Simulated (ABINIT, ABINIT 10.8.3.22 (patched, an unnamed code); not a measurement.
**Quasiparticle gap of Ca2Ge (Fm-3m) in ABINIT**

How does a plane-wave GW calculation on Ca2Ge (Fm-3m) run from the first input to the gap?

Calculated with ABINIT 10.8.3.22 (patched build); LDA and many-body steps on it, plane waves.

### Step 1. Set-up

It takes space group Fm-3m (No. 225, cubic). The conventional cell has a = 7.187 Å, b = 7.187 Å, c = 7.187 Å, α = 90.00°, β = 90.00°, γ = 90.00°. Ca has 4 Ge at 3.11 Å nearest. Nearest to Ge lie 8 Ca at 3.11 Å. Farther neighbours are not listed.

The cell and positions are those that the Materials Project relaxed with its own functionals (PBE, PBE+U or r2SCAN), kept fixed.

### Step 2. Ground state

This step: ABINIT 10.8.3.22 (patched build); DFT, LDA, plane waves, norm-conserving pseudopotentials.

The ground-state density comes first.

run.abi

```
acell 3*1.0 Angstrom
rprim 
  -0.000000000000 3.593705330000 3.593705330000
  3.593705330000 -0.000000000000 3.593705330000
  3.593705330000 3.593705330000 -0.000000000000
ntypat 2
znucl 20 32
natom 3
typat 1 1 2
xred 
  0.750000000000 0.750000000000 0.750000000000
  0.250000000000 0.250000000000 0.250000000000
  0.000000000000 0.000000000000 0.000000000000
pp_dirpath "pseudos"
pseudos "Ca.upf, Ge.upf"
ecut 35
ngkpt 6 6 6
nshiftk 1
shiftk 0 0 0
kptopt 1
chksymbreak 0
nband 22
occopt 1
tolvrs 1e-10
nstep 60
prtwf 0
optforces 0
optstress 0
indata_prefix "in"
outdata_prefix "out"
tmpdata_prefix "tmp"
```

The run is started by

```bash
abinit run.abi > log
```

Numbers of over 12 decimals in the logs are rounded to 6 here.

Log:

```text
.Version 10.8.3.22 of ABINIT. v10.8.2 released Aug 2026.

 Symmetries : space group Fm -3 m (#225); Bravais cF (face-center cubic)
================================================================================
 Values of the parameters that define the memory need of the present run
     intxc =       0    ionmov =       0      iscf =       7    lmnmax =       6
     lnmax =       6     mgfft =      54  mpssoang =       3    mqgrid =    3001
     natom =       3  nloc_mem =       1    nspden =       1   nspinor =       1
    nsppol =       1      nsym =      48    n1xccc =    2501    ntypat =       2
    occopt =       1   xclevel =       1
-    mband =          22        mffmem =           1         mkmem =          16
       mpw =        6233          nfft =      157464          nkpt =          16
================================================================================
  Rough estimation (10% accuracy) of disk space for files :
================================================================================

--------------------------------------------------------------------------------
------------- Echo of variables that govern the present computation ------------
--------------------------------------------------------------------------------
 -outvars: echo values of preprocessed input variables --------
            acell      1.8897261259E+00  1.8897261259E+00  1.8897261259E+00 Bohr

      chksymbreak           0
             ecut      3.50000000E+01 Hartree
-          fftalg         112

              ixc       -1012
              kpt      0.00000000E+00  0.00000000E+00  0.00000000E+00
                       1.66666667E-01  0.00000000E+00  0.00000000E+00
                       3.33333333E-01  0.00000000E+00  0.00000000E+00
                       5.00000000E-01  0.00000000E+00  0.00000000E+00
                       1.66666667E-01  1.66666667E-01  0.00000000E+00
                       3.33333333E-01  1.66666667E-01  0.00000000E+00
                       5.00000000E-01  1.66666667E-01  0.00000000E+00
                      -3.33333333E-01  1.66666667E-01  0.00000000E+00
                      -1.66666667E-01  1.66666667E-01  0.00000000E+00
   [... 5 further rows ...]
                      -3.33333333E-01  3.33333333E-01  1.66666667E-01
                      -3.33333333E-01  5.00000000E-01  1.66666667E-01
         kptrlatt        6    0    0      0    6    0      0    0    6
          kptrlen      5.76245543E+01
P           mkmem          16
            natom           3
            nband          22
            ngfft          54      54      54
             nkpt          16
            nstep          60
             nsym          48
           ntypat           2
              occ      2.000000  2.000000  2.000000  2.000000  2.000000  2.000000
                       2.000000  2.000000  2.000000  2.000000  2.000000  2.000000
                       2.000000  2.000000  2.000000  2.000000  2.000000  0.000000
                       0.000000  0.000000  0.000000  0.000000
        optforces           0
        optstress           0
            prtwf           0
            rprim     -0.0000000000E+00  3.5937053300E+00  3.5937053300E+00
[...]
spgroup         225

           tolvrs      1.00000000E-10

             xred      7.5000000000E-01  7.5000000000E-01  7.5000000000E-01
[...]
znucl       20.00000   32.00000

================================================================================

 chkinp: Checking input parameters for consistency.

================================================================================
== DATASET  1 ==================================================================
-   mpi_nproc: 1, omp_nthreads: -1 (-1 if OMP is not activated)

--- !DatasetInfo
iteration_state: {dtset: 1, }
dimensions: {natom: 3, nkpt: 16, mband: 22, nsppol: 1, nspinor: 1, nspden: 1, mpw: 6233, }
cutoff_energies: {ecut:  35.0, pawecutdg:  -1.0, }
electrons: {nelect:   3.40000000E+01, charge:   0.00000000E+00, occopt:   1.00000000E+00, tsmear:   1.00000000E-02, }

 Real(R)+Recip(G) space primitive vectors, cartesian coordinates (Bohr,Bohr^-1):
 R(1)=  0.0000000  6.7911189  6.7911189  G(1)= -0.0736256  0.0736256  0.0736256
 R(2)=  6.7911189  0.0000000  6.7911189  G(2)=  0.0736256 -0.0736256  0.0736256
 R(3)=  6.7911189  6.7911189  0.0000000  G(3)=  0.0736256  0.0736256 -0.0736256
 Unit cell volume ucvol=  6.2640323E+02 bohr^3
 Angles (23,13,12)=  6.00000000E+01  6.00000000E+01  6.00000000E+01 degrees

 getcut: wavevector=  0.0000  0.0000  0.0000  ngfft=  54  54  54
         ecut(hartree)=     35.000   => boxcut(ratio)=   2.11197

--- Pseudopotential description ------------------------------------------------
- Ca Generated using ONCVPSP code by D. R. Hamann
- 20.00000  10.00000  180309                  znucl, zion, pspdat
12 -1012 2 -1 1724                            pspcod,pspxc,lmax,lloc,mmax
     nproj     2     2     2
  pspatm : epsatm=   12.51424511
         --- l  ekb(1:nproj) -->
[...]
pspatm: atomic psp has been read  and splines computed

- Ge Generated using ONCVPSP code by D. R. Hamann
- 32.00000  14.00000  201201                  znucl, zion, pspdat
12 -1012 2 -1 1524                            pspcod,pspxc,lmax,lloc,mmax
     nproj     2     2     2
  pspatm : epsatm=   30.29532310
         --- l  ekb(1:nproj) -->
[...]
pspatm: atomic psp has been read  and splines computed

   1.88100965E+03                                ecore*ucvol(ha*bohr**3)
--------------------------------------------------------------------------------

_setup2: Arith. and geom. avg. npw (full set) are    6194.023    6194.005

================================================================================

--- !BeginCycle
iteration_state: {dtset: 1, }
solver: {iscf: 7, nstep: 60, nline: 4, wfoptalg: 0, }
tolerances: {tolvrs: 1.00E-10, }

     iter   Etot(hartree)      deltaE(h)  residm     vres2
 ETOT  1  -164.01960293935    -1.640E+02 8.261E-01 1.338E+03
 ETOT  2  -166.19657673725    -2.177E+00 5.351E-02 4.190E+03
 ETOT  3  -166.54000238966    -3.434E-01 2.996E-02 1.018E+03
 ETOT  4  -166.64799713302    -1.080E-01 1.303E-02 3.869E+01
 ETOT  5  -166.65273300215    -4.736E-03 5.677E-03 3.563E+00
 ETOT  6  -166.65308371441    -3.507E-04 5.694E-03 8.042E-02
 ETOT  7  -166.65309157328    -7.859E-06 2.897E-03 1.036E-02
 ETOT  8  -166.65309236974    -7.965E-07 1.988E-03 1.500E-02
 ETOT  9  -166.65309382719    -1.457E-06 9.053E-04 3.667E-04
 ETOT 10  -166.65309387311    -4.591E-08 9.929E-04 7.417E-07
 ETOT 11  -166.65309387382    -7.147E-10 4.367E-04 1.004E-06
 ETOT 12  -166.65309387398    -1.605E-10 4.783E-04 2.694E-07
 ETOT 13  -166.65309387401    -2.393E-11 2.928E-04 2.796E-09
 ETOT 14  -166.65309387401    -1.791E-12 3.000E-04 8.710E-10
 ETOT 15  -166.65309387401     7.674E-13 1.869E-04 2.961E-10
 ETOT 16  -166.65309387402    -9.322E-12 1.847E-04 2.359E-12

 At SCF step   16       vres2   =  2.36E-12 < tolvrs=  1.00E-10 =>converged.

--- !ResultsGS
iteration_state: {dtset: 1, }
comment   : Summary of ground state results
lattice_vectors:
- [ -0.0000000,   6.7911189,   6.7911189, ]
- [  6.7911189,  -0.0000000,   6.7911189, ]
- [  6.7911189,   6.7911189,  -0.0000000, ]
lattice_lengths: [   9.60409,    9.60409,    9.60409, ]
lattice_angles: [ 60.000,  60.000,  60.000, ] # degrees, (23, 13, 12)
lattice_volume:   6.2640323E+02
convergence: {deltae: -9.322E-12, res2:  2.359E-12, residm:  1.847E-04, diffor:  0.000E+00, }
etotal    :  -1.66653094E+02
entropy   :   0.00000000E+00
fermie    :   1.26399375E-01
cartesian_stress_tensor: null
pressure_GPa: null
xred      :
- [  7.5000E-01,   7.5000E-01,   7.5000E-01, Ca]
- [  2.5000E-01,   2.5000E-01,   2.5000E-01, Ca]
- [  0.0000E+00,   0.0000E+00,   0.0000E+00, Ge]
cartesian_forces: null
force_length_stats: {min: null, max: null, mean: null, }

 Integrated electronic density in atomic spheres:
 ------------------------------------------------
 Atom  Sphere_radius  Integrated_density
[...]
2        2.00000          7.58149502
    3        2.00000         11.55149944
================================================================================

 ----iterations are completed or convergence reached----

 Mean square residual over all n,k,spin=   35.649E-07; max=  18.467E-05
 reduced coordinates (array xred) for    3 atoms
       0.750000000000      0.750000000000      0.750000000000
       0.250000000000      0.250000000000      0.250000000000
       0.000000000000      0.000000000000      0.000000000000
 rms dE/dt=  0.0000E+00; max dE/dt=  0.0000E+00; dE/dt below (all hartree)
    1       0.000000000000      0.000000000000      0.000000000000
    2       0.000000000000      0.000000000000      0.000000000000
    3       0.000000000000      0.000000000000      0.000000000000

 cartesian coordinates (angstrom) at end:
    1      5.390558     5.390558     5.390558
    2      1.796853     1.796853     1.796853
    3      0.000000     0.000000     0.000000
 length scales=  1.889726125908  1.889726125908  1.889726125908 bohr
              =  1.000000000000  1.000000000000  1.000000000000 angstroms
 prteigrs : about to open file out_EIG
 Fermi (or HOMO) energy (hartree) =   0.12640   Average Vxc (hartree)=  -0.32943
 Eigenvalues (hartree) for nkpt=  16  k points:
 kpt#   1, nband= 22, wtk=  0.00463, kpt=  0.0000  0.0000  0.0000 (reduced coord)
  -1.35584   -1.35421   -0.70687   -0.70687   -0.70687   -0.70596   -0.70596   -0.66819
  -0.66819   -0.66819   -0.66360   -0.66360   -0.66360   -0.14246    0.11188    0.11188
   0.11188    0.16926    0.19299    0.19299    0.30812    0.30816
 prteigrs : prtvol=0 or 1, do not print more k-points.

--- !EnergyTerms
iteration_state     : {dtset: 1, }
comment             : Components of total free energy in Hartree
kinetic             :  9.32968010972673E+01
hartree             :  5.04537386666274E+01
xc                  : -3.59686042710468E+01
Ewald energy        : -9.13927497086778E+01
psp_core            :  3.00287348631203E+00
local_psp           : -1.46148209551945E+02
non_local_psp       : -3.98969435925539E+01
total_energy        : -1.66653093874017E+02
total_energy_eV     : -4.53486170649361E+03
band_energy         : -2.01332121229148E+01

== END DATASET(S) ==============================================================
================================================================================

 -outvars: echo values of variables after computation  --------
           etotal     -1.6665309387E+02
            nband          22
             nkpt          16
          spgroup         225
 [... the other variables as echoed above ...]

 Calculation completed.
```

The job ended after 2.1 min (1 MPI rank of Arm Neoverse V1, shared host; peak memory 0.12 GiB).

This step gave:

```yaml
total_energy: -4534.8617 eV
gap: 0.5483 eV
k_of_the_valence_top: 0.5, 0.5, 0
k_of_the_conduction_bottom: 0.5, 0.5, 0
least_direct_gap: 0.5483 eV
```

The gap is direct, at (0.500, 0.500, 0.000).

### Step 3. Empty states on the mesh, 2×2×2 mesh, 183 bands

The sums over transitions need many empty states on a uniform mesh; this step solves for them.

run.abi, as its differences from that of step 2:

```diff
@@ -16,3 +16,3 @@
 ecut 35
-ngkpt 6 6 6
+ngkpt 2 2 2
 nshiftk 1
@@ -21,9 +21,10 @@
 chksymbreak 0
-nband 22
-occopt 1
-tolvrs 1e-10
+iscf -2
+irdden 1
+istwfk *1
+nband 183
+nbdbuf 16
+tolwfr 1e-09
 nstep 60
-prtwf 0
-optforces 0
-optstress 0
+prtvol 0
 indata_prefix "in"
```

The run is started by

```bash
abinit run.abi > log
```

Log:

```text
.Version 10.8.3.22 of ABINIT. v10.8.2 released Aug 2026.

 Symmetries : space group Fm -3 m (#225); Bravais cF (face-center cubic)
[... echo of the input left out ...]
== DATASET  1 ==================================================================
-   mpi_nproc: 1, omp_nthreads: -1 (-1 if OMP is not activated)

--- !DatasetInfo
iteration_state: {dtset: 1, }
dimensions: {natom: 3, nkpt: 3, mband: 183, nsppol: 1, nspinor: 1, nspden: 1, mpw: 6230, }
cutoff_energies: {ecut:  35.0, pawecutdg:  -1.0, }
electrons: {nelect:   3.40000000E+01, charge:   0.00000000E+00, occopt:   1.00000000E+00, tsmear:   1.00000000E-02, }

 Real(R)+Recip(G) space primitive vectors, cartesian coordinates (Bohr,Bohr^-1):
 R(1)=  0.0000000  6.7911189  6.7911189  G(1)= -0.0736256  0.0736256  0.0736256
 R(2)=  6.7911189  0.0000000  6.7911189  G(2)=  0.0736256 -0.0736256  0.0736256
 R(3)=  6.7911189  6.7911189  0.0000000  G(3)=  0.0736256  0.0736256 -0.0736256
 Unit cell volume ucvol=  6.2640323E+02 bohr^3
 Angles (23,13,12)=  6.00000000E+01  6.00000000E+01  6.00000000E+01 degrees

 getcut: wavevector=  0.0000  0.0000  0.0000  ngfft=  54  54  54
         ecut(hartree)=     35.000   => boxcut(ratio)=   2.11197

--- Pseudopotential description ------------------------------------------------
- Ca Generated using ONCVPSP code by D. R. Hamann
- 20.00000  10.00000  180309                  znucl, zion, pspdat
12 -1012 2 -1 1724                            pspcod,pspxc,lmax,lloc,mmax
     nproj     2     2     2
  pspatm : epsatm=   12.51424511
         --- l  ekb(1:nproj) -->
             0   10.026170    0.975458
             1    2.942990    0.445396
             2   -3.490458   -1.115963
 pspatm: atomic psp has been read  and splines computed

- Ge Generated using ONCVPSP code by D. R. Hamann
- 32.00000  14.00000  201201                  znucl, zion, pspdat
12 -1012 2 -1 1524                            pspcod,pspxc,lmax,lloc,mmax
     nproj     2     2     2
  pspatm : epsatm=   30.29532310
         --- l  ekb(1:nproj) -->
[...]
pspatm: atomic psp has been read  and splines computed

--------------------------------------------------------------------------------

================================================================================
 prteigrs : about to open file out_EIG
 Non-SCF case, kpt    1 (  0.00000  0.00000  0.00000), residuals and eigenvalues=
  1.18E-10  9.09E-10  1.55E-10  3.12E-10  5.75E-10  3.60E-10  5.04E-10  1.25E-10
  1.81E-10  5.14E-10  1.49E-10  2.23E-10  8.57E-10  5.15E-10  8.67E-11  1.74E-10
  2.76E-10  1.99E-10  1.00E-10  5.47E-10  1.26E-10  2.98E-10  5.30E-10  4.63E-10
[...]
5.82E-08  2.84E-07  1.27E-05  4.39E-05  3.02E-04  1.66E-04  1.29E-04
 -1.3558E+00 -1.3542E+00 -7.0687E-01 -7.0687E-01 -7.0687E-01 -7.0596E-01
 -7.0596E-01 -6.6819E-01 -6.6819E-01 -6.6819E-01 -6.6360E-01 -6.6360E-01
 -6.6360E-01 -1.4246E-01  1.1188E-01  1.1188E-01  1.1188E-01  1.6926E-01
[...]
2.7087E+00  2.7087E+00  2.7596E+00  2.7596E+00  2.7613E+00  2.7613E+00
  2.7613E+00  2.7966E+00  2.7966E+00  2.7966E+00  2.8917E+00  2.8917E+00
[...]
prteigrs : prtvol=0 or 1, do not print more k-points.

--- !ResultsGS
iteration_state: {dtset: 1, }
comment   : Summary of ground state results
lattice_vectors:
- [ -0.0000000,   6.7911189,   6.7911189, ]
- [  6.7911189,  -0.0000000,   6.7911189, ]
- [  6.7911189,   6.7911189,  -0.0000000, ]
lattice_lengths: [   9.60409,    9.60409,    9.60409, ]
lattice_angles: [ 60.000,  60.000,  60.000, ] # degrees, (23, 13, 12)
lattice_volume:   6.2640323E+02
convergence: {deltae:  0.000E+00, res2:  0.000E+00, residm:  9.962E-10, diffor:  0.000E+00, }
etotal    :  -1.66653094E+02
entropy   :   0.00000000E+00
fermie    :   1.26399375E-01
cartesian_stress_tensor: null
pressure_GPa: null
xred      :
- [  7.5000E-01,   7.5000E-01,   7.5000E-01, Ca]
- [  2.5000E-01,   2.5000E-01,   2.5000E-01, Ca]
- [  0.0000E+00,   0.0000E+00,   0.0000E+00, Ge]
cartesian_forces: null
force_length_stats: {min: null, max: null, mean: null, }

 Integrated electronic density in atomic spheres:
 ------------------------------------------------
 Atom  Sphere_radius  Integrated_density
[...]
================================================================================

 ----iterations are completed or convergence reached----

 Mean square residual over all n,k,spin=   48.967E-11; max=  99.619E-11
 reduced coordinates (array xred) for    3 atoms
[...]
0.250000000000      0.250000000000      0.250000000000
       0.000000000000      0.000000000000      0.000000000000

 cartesian coordinates (angstrom) at end:
    1      5.390558     5.390558     5.390558
    2      1.796853     1.796853     1.796853
    3      0.000000     0.000000     0.000000
 length scales=  1.889726125908  1.889726125908  1.889726125908 bohr
              =  1.000000000000  1.000000000000  1.000000000000 angstroms
 prteigrs : about to open file out_EIG
 Eigenvalues (hartree) for nkpt=   3  k points:
 kpt#   1, nband=183, wtk=  0.12500, kpt=  0.0000  0.0000  0.0000 (reduced coord)
[...]
2.63291    2.67587    2.67587    2.67587    2.68638    2.68638    2.68638    2.70875
   2.70875    2.70875    2.75959    2.75959    2.76132    2.76132    2.76132    2.79664
   2.79664    2.79664    2.89168    2.89175    2.89226    2.93366    2.93462
 prteigrs : prtvol=0 or 1, do not print more k-points.

== END DATASET(S) ==============================================================
================================================================================

 -outvars: echo values of variables after computation  --------
            nband         183
             nkpt           3
          spgroup         225
 [... the other variables as echoed above ...]

 Calculation completed.
```

Elapsed: 2.3 min, on 1 MPI rank; peak memory 0.15 GiB.

This step gave:

- gap: 0.5483 eV
- k of the valence top: 0.5, 0.5, 0
- k of the conduction bottom: 0.5, 0.5, 0
- least direct gap: 0.5483 eV
- k points computed: 3
- lowest point of the top converged band, above the valence top: 69.6606 eV

On this mesh the gap is 0.548 eV.

(Part 1 of 2 ends here.)

[Paths, hosts, dates, memory and timing lines, banners, echoed tables and standing remarks are left out of the program output.]

[Logs are printed without paths, hosts, clocks, repeated set-up lines and the standing remarks that a program may print on its own settings, such as how far it seeks lower states.]

[Runs of the session that timed out or met a known fault of the program may be left out.]

[Hosts, paths, dates, database ids (printed as entryN), source tags and the programs' standing remarks are cut or masked in the printed files.]

[G0W0 gaps are taken among the corrected bands and points alone; a level outside them can change the order at an edge.]

[Where the unnamed code stands beside ABINIT at settings called matched, ABINIT's density can come from a denser mesh and the files from another edition; pairs whose starting gaps differed by over 0.03 eV were left out, so agreement reads better than it is.]
